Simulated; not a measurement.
# AlFe: B_T against temperature, fitted and tested on a withheld row

System: AlFe, 1 Al and 1 Fe in the cell, space group Pm-3m. Cell as run: a = 2.816, b = 2.816, c = 2.816 Å, angles 90.0, 90.0, 90.0°, 2 atoms. From the study “AlFe (Pm-3m): thermal expansion from first principles”.

Method: DFT LDA, scalar-relativistic, plane waves, PAW. Settings shared by all rows: cutoff 487.2 eV, 16×16×16 k-mesh, Gaussian occupations, smearing width 0.15 eV, collinear spin, search for lower states off, 4×4×4 q-mesh, PAW set soft 2, starting moments 0 0.7 μB. The run is spin-polarised, with a total moment of 0.63 μB a cell (absolute 0.69). The program's warnings: thermal expansion settings. C_P at room temperature is 91 % of the classical 3R an atom, so the stiffest modes are still partly frozen out. In this metal the study includes the electrons' free energy, which adds a term that grows with temperature, so the heat capacities need not level off at 3R.

Quasi-harmonic; a, b, c are the run's own cell vectors.

Results; the value marked ? is withheld:

```
temperature (K)  B_T (GPa)
              0     200.66
             50     200.56
            100     199.86
            150     198.64
            200     197.15
            250     195.52
         298.15     193.86
            300     193.80
            350     192.01
            400     190.17
            450     188.28
            500     186.35
            550          ?
            600     182.39
            650     180.35
            700     178.28
            750     176.18
            800     174.05
            850     171.88
            900     169.68
```

What B_T should the row at temperature = 550 K hold? Fit a suitable law to the other rows.

**Law.** Once most modes are excited, both the growth of the volume and the vibrations' own part of the curvature go almost in proportion to T, so B_T is close to a straight line. Only rows from 300 K up are used. In symbols, B_T = c0 + c1 τ, τ = T/100 K, with B_T in GPa.

**Fit.** Least squares on 12 rows: the means are 6.04167 for τ and 181.952 for the value; the sums about the means are Sxx = 45.2292 and Sxy = -181.946. So c1 = Sxy/Sxx = -4.0228 and c0 = 181.952 − c1 × 6.04167 = 206.256.

```
temperature (K)    τ  computed      fit  computed − fit
            300    3    193.80  194.188          -0.388
            350  3.5    192.01  192.176          -0.166
            400    4    190.17  190.165           0.005
            450  4.5    188.28  188.153           0.127
            500    5    186.35  186.142           0.208
            600    6    182.39  182.119           0.271
            650  6.5    180.35  180.108           0.242
            700    7    178.28  178.096           0.184
            750  7.5    176.18  176.085           0.095
            800    8    174.05  174.074          -0.024
            850  8.5    171.88  172.062          -0.182
            900    9    169.68  170.051          -0.371
```

The modulus falls by 4.02 GPa for each 100 K, 2.1 % of its value at 300 K.

**Prediction.** At temperature = 550 K, τ = 5.5, so the law predicts 184.131 GPa. The computed value is 184.39 GPa, 0.259 above the prediction (0.1 % of it). The row lies between fitted rows, so this is an interpolation. The miss is about equal to the rms residual of the fit, 0.220.

Run time: 34 min on 8 threads of Arm Neoverse V1, shared host (DFPT phonons and thermal expansion, LDA, spin-polarised, AlFe, 2 atoms, k-mesh 16×16×16, cutoff 487.2 eV, q-mesh 4×4×4).

[Logs are printed without paths, hosts, clocks, repeated set-up lines and the standing remarks that a program may print on its own settings, such as how far it seeks lower states.]

[Hosts, paths, dates, database ids (printed as entryN), source tags and the programs' standing remarks are cut or masked in the printed files.]

[A step with changed settings may run another functional than the one named; its input shows which.]

[Pressures of single members of a volume series are the stress at the run's cutoff; with an incomplete basis they can lie off −dE/dV of the same runs, and they are not shown converged.]
